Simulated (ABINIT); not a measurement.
# Quasiparticle gap of SiO2 (P6_322) in ABINIT, part 3 of 3

How does a plane-wave GW calculation on SiO2 (P6_322) run from the first input to the gap?

ABINIT 10.8.3; LDA and many-body steps on it, plane waves. Known limits of the many-body steps: not at the basis limit; coarse k mesh.

So far. Step 3 (Bands along the symmetry lines): The gap is 5.418 eV, −0.052 eV from the run before at this level. Step 4 (Empty states on the mesh, 3×3×1 mesh, 783 bands): On this mesh the gap is 5.470 eV.

## (5) Screening, 3×3×1 mesh, 713 bands, screening to 201.4 eV

The RPA dielectric matrix is built and inverted for each q.

This step: RPA screening on LDA, plane waves, norm-conserving pseudopotentials.

Input file run.abi:

```
acell 3*1.0 Angstrom
rprim 
  5.069073888499 -0.000000000025 0.000000000000
  -2.534536944228 4.389946761113 0.000000000000
  0.000000000000 0.000000000000 8.558488540000
ntypat 2
znucl 14 8
natom 12
typat 1 1 1 1 2 2 2 2 2 2 2 2
xred 
  0.666666666667 0.333333333333 0.937125800000
  0.666666666667 0.333333333333 0.562874200000
  0.333333333333 0.666666666667 0.062874200000
  0.333333333333 0.666666666667 0.437125800000
  0.000000000000 0.421258740000 0.000000000000
  0.421258740000 0.421258740000 0.500000000000
  0.578741260000 0.000000000000 0.500000000000
  0.578741260000 0.578741260000 0.000000000000
  0.000000000000 0.578741260000 0.500000000000
  0.666666666667 0.333333333333 0.750000000000
  0.333333333333 0.666666666667 0.250000000000
  0.421258740000 0.000000000000 0.000000000000
pp_dirpath "pseudos"
pseudos "Si.upf, O.upf"
ecut 36
ngkpt 3 3 1
nshiftk 1
shiftk 0 0 0
kptopt 1
chksymbreak 0
istwfk *1
occopt 1
irdwfk 1
optdriver 3
nband 713
ecuteps 7.4
inclvkb 2
awtr 1
symchi 1
indata_prefix "in"
outdata_prefix "out"
tmpdata_prefix "tmp"
```

Launch:

```sh
$ OMP_NUM_THREADS=1 mpirun -n 4 abinit run.abi > log
```

Numbers of over 12 decimals in the logs are rounded to 6 here.

Log:

```text
.Version 10.8.3 of ABINIT. v10.8.2 released Aug 2026.

 Symmetries : space group P6_3 2 2 (#182); Bravais hP (primitive hexag.)
[... echo of the input left out ...]
== DATASET  1 ==================================================================
-   mpi_nproc: 4, omp_nthreads: 1 (-1 if OMP is not activated)

--- !DatasetInfo
iteration_state: {dtset: 1, }
dimensions: {natom: 12, nkpt: 3, mband: 713, nsppol: 1, nspinor: 1, nspden: 1, mpw: 13285, }
cutoff_energies: {ecut:  36.0, pawecutdg:  -1.0, }
electrons: {nelect:   6.40000000E+01, charge:   0.00000000E+00, occopt:   1.00000000E+00, tsmear:   1.00000000E-02, }

 SCREENING: Calculation of the susceptibility and dielectric matrices

 Based on a program developped by R.W. Godby, V. Olevano, G. Onida, and L. Reining.
 Incorporated in ABINIT by V. Olevano, G.-M. Rignanese, and M. Torrent.
.Using double precision arithmetic ; gwpc =  8

[... cell and pseudopotentials left out ...]
--------------------------------------------------------------------------------

 ==== K-mesh for the wavefunctions ====
 Number of points in the irreducible wedge :     3
[... list of points left out ...]
 Together with 12 symmetry operations and time-reversal symmetry
 yields     9 points in the full Brillouin Zone.

 ==== Q-mesh for the screening function ====
 Number of points in the irreducible wedge :     3
[... list of points left out ...]
 Together with 12 symmetry operations and time-reversal symmetry
 yields     9 points in the full Brillouin Zone.

 setmesh: FFT mesh size selected  =    36x   36x   64
          total number of points  =        82944

 vcoul_init : cutoff-mode = AUXILIARY_FUNCTION
 q-points for optical limit:   1
     1)      0.000010    0.000020    0.000030

- screening: taking advantage of time-reversal symmetry
- Maximum band index for partially occupied states nbvw = 32
- Remaining bands to be divided among processors   nbcw = 681
- Number of bands treated by each node ~170

 Number of electrons calculated from density =   64.0000; Expected =   64.0000
 average of density, n =  0.049796
 r_s =    1.6862
 omega_plasma =   21.5256 [eV]

 calculating chi0 at frequencies [eV] :
  1    0.000000E+00    0.000000E+00
  2    0.000000E+00    2.152558E+01

--------------------------------------------------------------------------------
  q-point number  1        q = ( 0.000000, 0.000000, 0.000000) [r.l.u.]
--------------------------------------------------------------------------------
[... chi0 elements left out ...]
 For q-point:  0.000010 0.000020 0.000030
  dielectric constant =   2.0707
  dielectric constant without local fields =   2.2646

  Average fulfillment of the sum rule on Im[epsilon] for q-point    1 :     85.22  [%]
[... wings left out ...]
  q-point number  2        q = ( 0.333333, 0.000000, 0.000000) [r.l.u.]
--------------------------------------------------------------------------------
[... chi0 elements left out ...]
  Average fulfillment of the sum rule on Im[epsilon] for q-point    2 :     86.77  [%]

 [... 1 further q-points ...]
```

The job ended after 11 min (4 MPI ranks of Arm Neoverse V1, shared host; peak memory 4.7 GiB; 45 min of CPU time).

This step gave:

```
ε∞ with local fields, on this mesh, along the program's q direction : 2.071
the same without local fields                                       : 2.265
plasma frequency                                                    : 21.53 eV
plane waves in the screening matrix                                 : 1237
```

Local fields lower ε∞ by 9 %. On a Γ-centred mesh this coarse the value itself is usually too large, while a short band sum pulls it down.

## (6) Self-energy, 3×3×1 mesh, 713 bands, screening to 201.4 eV

The self-energy is evaluated for the states that the input lists, and the levels follow from it, in one-shot runs by the linearised quasiparticle equation.

This step: G0W0 on LDA, plane waves, norm-conserving pseudopotentials.

Changes to run.abi since step 5:

```diff
@@ -33,8 +33,17 @@
 irdwfk 1
-optdriver 3
+optdriver 4
 nband 713
+gwcalctyp 0
+ecutsigx 36
+symsigma 1
+nkptgw 2
+kptgw 
+  0.3333333333 0.0000000000 0.0000000000
+  0.0000000000 0.0000000000 0.0000000000
+bdgw 
+  31 34
+  31 34
 ecuteps 7.4
-inclvkb 2
-awtr 1
-symchi 1
+irdscr 1
+ppmodel 1
 indata_prefix "in"
```

Log:

```text
.Version 10.8.3 of ABINIT. v10.8.2 released Aug 2026.

 Symmetries : space group P6_3 2 2 (#182); Bravais hP (primitive hexag.)
[... echo of the input left out ...]
== DATASET  1 ==================================================================
-   mpi_nproc: 4, omp_nthreads: 1 (-1 if OMP is not activated)

--- !DatasetInfo
iteration_state: {dtset: 1, }
dimensions: {natom: 12, nkpt: 3, mband: 713, nsppol: 1, nspinor: 1, nspden: 1, mpw: 13285, }
cutoff_energies: {ecut:  36.0, pawecutdg:  -1.0, }
electrons: {nelect:   6.40000000E+01, charge:   0.00000000E+00, occopt:   1.00000000E+00, tsmear:   1.00000000E-02, }

 SIGMA: Calculation of the GW corrections

 Based on a program developped by R.W. Godby, V. Olevano, G. Onida, and L. Reining.
 Incorporated in ABINIT by V. Olevano, G.-M. Rignanese, and M. Torrent.
.Using double precision arithmetic ; gwpc =  8

[... cell and pseudopotentials left out ...]
--------------------------------------------------------------------------------

 ==== K-mesh for the wavefunctions ====
 Number of points in the irreducible wedge :     3
[... list of points left out ...]
 Together with 12 symmetry operations and time-reversal symmetry
 yields     9 points in the full Brillouin Zone.

 ==== Q-mesh for screening function ====
 Number of points in the irreducible wedge :     3
[... list of points left out ...]
 Together with 12 symmetry operations and time-reversal symmetry
 yields     9 points in the full Brillouin Zone.

 vcoul_init : cutoff-mode = AUXILIARY_FUNCTION
 q-points for optical limit:   1
     1)      0.000010    0.000020    0.000030
 setmesh: FFT mesh size selected  =    45x   45x   90
          total number of points  =       182250

 Number of electrons calculated from density =   64.0000; Expected =   64.0000
 average of density, n =  0.049796
 r_s =    1.6862
 omega_plasma =   21.5256 [eV]

 === KS Band Gaps ===
  >>>> For spin  1
   Minimum direct gap =   5.4724 [eV], located at k-point      :   0.0000  0.0000  0.0000
   Fundamental gap    =   5.4703 [eV], Top of valence bands at :   0.3333  0.0000  0.0000
                                       Bottom of conduction at :   0.0000  0.0000  0.0000
 SIGMA fundamental parameters:
 PLASMON POLE MODEL  1
 number of plane-waves for SigmaX                13285
 number of plane-waves for SigmaC and W           1237
 number of plane-waves for wavefunctions         13285
 number of bands                                   713
 number of independent spin polarizations            1
 number of spinorial components                      1
 number of k-points in IBZ                           3
 number of q-points in IBZ                           3
 number of symmetry operations                      12
 number of k-points in BZ                            9
 number of q-points in BZ                            9
 number of frequencies for dSigma/dE                 9
 frequency step for dSigma/dE [eV]                0.25
 number of omega for Sigma on real axis              0
 max omega for Sigma on real axis  [eV]           0.00
 zcut for avoiding poles [eV]                     0.10

 EPSILON^-1 parameters (SCR file):
 dimension of the eps^-1 matrix on file           1237
 dimension of the eps^-1 matrix used              1237
 number of plane-waves for wavefunctions         13285
 number of bands                                   713
 number of q-points in IBZ                           3
 number of frequencies                               2
 number of real frequencies                          1
 number of imag frequencies                          1

 matrix elements of self-energy operator (all in [eV])

 Perturbative Calculation

--- !SelfEnergy_ee
iteration_state: {dtset: 1, }
kpoint     : [   0.333,    0.000,    0.000, ]
spin       : 1
KS_gap     :    6.713
QP_gap     :   10.046
Delta_QP_KS:    3.332
data: !SigmaeeData |
     Band     E0 <VxcDFT>   SigX SigC(E0)      Z dSigC/dE  Sig(E)    E-E0       E
       31  -1.864 -19.328 -25.260   3.537   0.810  -0.234 -21.269  -1.941  -3.805
       32  -1.391 -19.943 -25.830   3.574   0.810  -0.235 -21.817  -1.874  -3.265
       33   5.322  -9.590  -5.204  -2.723   0.877  -0.140  -8.131   1.458   6.781
       34   7.093  -8.093  -3.918  -2.590   0.884  -0.132  -6.692   1.401   8.494

--- !SelfEnergy_ee
iteration_state: {dtset: 1, }
kpoint     : [   0.000,    0.000,    0.000, ]
spin       : 1
KS_gap     :    5.472
QP_gap     :    8.702
Delta_QP_KS:    3.230
data: !SigmaeeData |
     Band     E0 <VxcDFT>   SigX SigC(E0)      Z dSigC/dE  Sig(E)    E-E0       E
       31  -1.393 -19.924 -25.813   3.573   0.810  -0.235 -21.799  -1.876  -3.269
       32  -1.393 -19.924 -25.813   3.573   0.810  -0.235 -21.799  -1.876  -3.269
       33   4.079  -8.958  -4.713  -2.710   0.882  -0.134  -7.604   1.354   5.433
       34   6.353 -11.717  -6.455  -3.253   0.862  -0.160  -9.985   1.732   8.085

== END DATASET(S) ==============================================================
================================================================================

 -outvars: echo values of variables after computation  --------
           etotal      0.0000000000E+00
            nband         713
             nkpt           3
          spgroup         182
 [... the other variables as echoed above ...]

 Calculation completed.
```

Run time: 7.5 min. Hardware: 4 MPI ranks; peak memory 4.9 GiB; 30 min of CPU time.

This step gave:

```yaml
g0w0_gap_on_the_points_computed: 8.698 eV
starting_gap_on_the_mesh: 5.470 eV
k_of_the_valence_top: 0.3333, 0, 0
k_of_the_conduction_bottom: 0, 0, 0
z_at_the_valence_top: 0.81
z_at_the_conduction_bottom: 0.882
least_direct_g0w0_gap_on_the_computed_points: 8.702 eV
```

The gap on the mesh goes from 5.47 eV to 8.70 eV, a correction of +3.23 eV.

Limits: finite bands, cutoff and mesh; coarse k mesh. v1 is the top filled band, c1 the lowest empty one. Levels before and after the correction, in eV, zero at the valence-band top of each column:

|  | conduction bottom | valence top |
| --- | --- | --- |
| Kohn-Sham | 5.47 | 0.00 |
| G0W0 | 8.70 | 0.00 |

|  | level | energy (eV) |
| --- | --- | --- |
| Kohn-Sham | (0.333 0 0) v2 | -0.473 |
| Kohn-Sham | (0.333 0 0) v1 | 0.000 |
| Kohn-Sham | (0.333 0 0) c1 | 6.713 |
| Kohn-Sham | (0.333 0 0) c2 | 8.484 |
| Kohn-Sham | Γ v2-v1 | -0.002 |
| Kohn-Sham | Γ c1 | 5.470 |
| Kohn-Sham | Γ c2 | 7.744 |
| G0W0 | (0.333 0 0) v2 | -0.540 |
| G0W0 | (0.333 0 0) v1 | 0.000 |
| G0W0 | (0.333 0 0) c1 | 10.046 |
| G0W0 | (0.333 0 0) c2 | 11.759 |
| G0W0 | Γ v2-v1 | -0.004 |
| G0W0 | Γ c1 | 8.698 |
| G0W0 | Γ c2 | 11.350 |

## (7) Where the time went

Times are wall times on the hardware named with each run, good to a factor of about two.

| step | time | share | memory (GiB) |
| --- | --- | --- | --- |
| ground state | 71 s | 3 % | 0.54 |
| bands along the symmetry lines | 2.2 min | 5 % | 0.74 |
| empty states on the mesh | 21 min | 49 % | 1.1 |
| screening | 11 min | 26 % | 4.7 |
| self-energy | 7.5 min | 17 % | 4.9 |

## (8) Summary of results

| Property | Result |
| --- | --- |
| LDA gap | 5.42 eV, indirect |
| G0W0 gap on the mesh | 8.70 eV |
| G0W0 gap over the zone (rigid shift) | 8.65 eV |
| GW settings | 3×3×1 mesh, 713 bands, screening to 201.4 eV, Godby-Needs plasmon pole |
| known limits | not at the basis limit; coarse k mesh |

G0W0 moves the gap on the mesh from 5.47 eV to 8.70 eV (+3.23 eV), with Z of 0.81 and 0.88 at the edges. The mesh misses the band edges by 0.05 eV in all; a rigid shift gives 8.65 eV for the zone. Local fields lower the RPA ε∞ on this mesh from 2.26 to 2.07; a Γ-centred mesh this coarse tends to raise both, most where the direct gap is narrow, while a short band sum lowers them. Only 2 of the mesh's irreducible points were corrected, so a valley elsewhere could overtake. The dearest step here is «empty states on the mesh». Bands and cutoff are finite, so the gap is not at the basis limit. The miss can reach some tenths of an eV and take either sign; the mesh is an error of its own. In the G0W0 run levels were corrected at 2 k points alone, so a gap called «on the mesh» is the least over those, and an edge elsewhere would be missed. A denser mesh or path gives a starting gap of 5.42 eV: the GW mesh misses a band edge, so its gaps are not the fundamental one. The 3×3×1 mesh is coarse for this cell, which bears on the long-range parts of exchange and screening.

[Paths, hosts, dates, memory and timing lines, banners, echoed tables and standing remarks are left out of the program output.]

[Logs are printed without paths, hosts, clocks, repeated set-up lines and the standing remarks that a program may print on its own settings, such as how far it seeks lower states.]

[Runs of the session that timed out or met a known fault of the program may be left out.]

[Hosts, paths, dates, database ids (printed as entryN), source tags and the programs' standing remarks are cut or masked in the printed files.]

[G0W0 gaps are taken among the corrected bands and points alone; a level outside them can change the order at an edge.]

[Where the unnamed code stands beside ABINIT at settings called matched, ABINIT's density can come from a denser mesh and the files from another edition; pairs whose starting gaps differed by over 0.03 eV were left out, so agreement reads better than it is.]
